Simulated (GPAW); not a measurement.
Consider GaN (P6_3mc).

```xyz
4
Lattice="3.1800 0.0000 0.0000 -1.5900 2.7540 0.0000 0.0000 0.0000 5.1660" Properties=species:S:1:pos:R:3 pbc="T T T"
Ga    1.5900    0.9180    2.5830
Ga    0.0000    1.8360    0.0000
N     1.5900    0.9180    4.5203
N     0.0000    1.8360    1.9373
```

Absorber: atom 3, with 1 Ga at 1.94 Å and 3 Ga at 1.95 Å (tetrahedral, site symmetry 3m). Method: GPAW, revPBE, full core hole (charged cell), 12-atom cell with 5.5 Å between holes, 5×5×5 k points, dipole transitions, Gaussian full width 0.9 eV up to 4 eV, rising linearly to 3.5 eV at 25 eV.

The database entry behind the starting cell differs from later determinations by our own check (about 0.3 % short, ideal inner coordinate), so it need not match the best structure at ambient conditions.

Q: Predict the near-edge structure at the N K edge.

Main maxima up to 24 eV above the zero (height): 3.8 eV (2.32), 5.6 eV (3.15), 8.0 eV (1.52), 11.4 eV (0.81) and 22.2 eV (1.04). A K edge sees empty p states on the absorber. The total-energy difference plus the lowest empty eigenvalue puts the zero at 405.19 eV. One term is added: -7.82 eV, since the hole is spin-paired here and a spin-polarised one costs that much less in the free atom (computed apart). The photon energy is then 397.37 eV. The functional and the charged cell's background leave an error of a few eV in such absolute values.

The N K spectrum (energy from the lowest empty level; intensity scaled to a mean of 1 over the first 20 eV; polarised curves are means over the symmetry-equivalent atoms):

```
E (eV)  isotropic  ε ⊥ c  ε ∥ c
  -2.0       0.00   0.00   0.00
  -1.0       0.00   0.00   0.00
   0.0       0.00   0.00   0.00
   1.0       0.09   0.10   0.07
   2.0       0.34   0.33   0.35
   3.0       1.58   1.59   1.54
   4.0       2.30   2.04   2.81
   5.0       2.63   3.05   1.79
   6.0       2.85   3.09   2.37
   7.0       1.50   1.32   1.86
   8.0       1.52   1.15   2.27
   9.0       0.92   0.82   1.13
  10.0       0.72   0.84   0.47
  11.0       0.79   0.99   0.38
  12.0       0.76   0.91   0.47
  13.0       0.54   0.53   0.56
  14.0       0.39   0.29   0.58
  15.0       0.36   0.28   0.52
  16.0       0.44   0.39   0.53
  17.0       0.51   0.47   0.59
  18.0       0.59   0.54   0.69
  19.0       0.73   0.71   0.77
  20.0       0.85   0.88   0.78
  21.0       0.95   1.02   0.82
  22.0       1.04   1.09   0.94
  23.0       0.99   0.99   0.98
  24.0       0.84   0.80   0.91
  25.0       0.73   0.68   0.82
  26.0       0.72   0.68   0.80
  27.0       0.76   0.75   0.79
  28.0       0.76   0.79   0.69
```

The holes are only 5.5 Å apart, so the shape is probably not converged with cell size; no larger cell was run here. The mesh is coarse (0.28 Å⁻¹ between points), so small maxima may be mesh ripples. Lifetime broadening is put in by hand, and intensities beyond about 20 eV depend on it and on the partial waves. The structure is a published determination, not relaxed.

Measured cost of the runs behind these results (GPAW, revPBE, GaN, cutoff 500 eV), all on 4 MPI ranks of Arm Neoverse V2, shared host:

| run | atoms | k-mesh | spectrum's k-mesh | empty bands | core hole | wall time |
| --- | --- | --- | --- | --- | --- | --- |
| SCF | 4 | 9×9×5 | – | – | – | 13 s |
| core-level spectrum | 12 | 4×4×4 | 5×5×5 | 84 | FCH | 1.7 min |

[Banner, clock and machine lines of the logs are left out without a mark of their own.]

[Logs are printed without paths, hosts, clocks, repeated set-up lines and the standing remarks that a program may print on its own settings, such as how far it seeks lower states.]

[Hosts, paths, dates, database ids (printed as entryN), source tags and the programs' standing remarks are cut or masked in the printed files.]

[Lists of maxima count a maximum above −3 eV only where it reaches 4 % of the highest in the window and stands out from its surroundings by 2 % of it (1.5 % where it reaches 55 %); shoulders and weaker maxima are passed over, and of the rest the first, up to two pre-edge ones and the few strongest are named.]
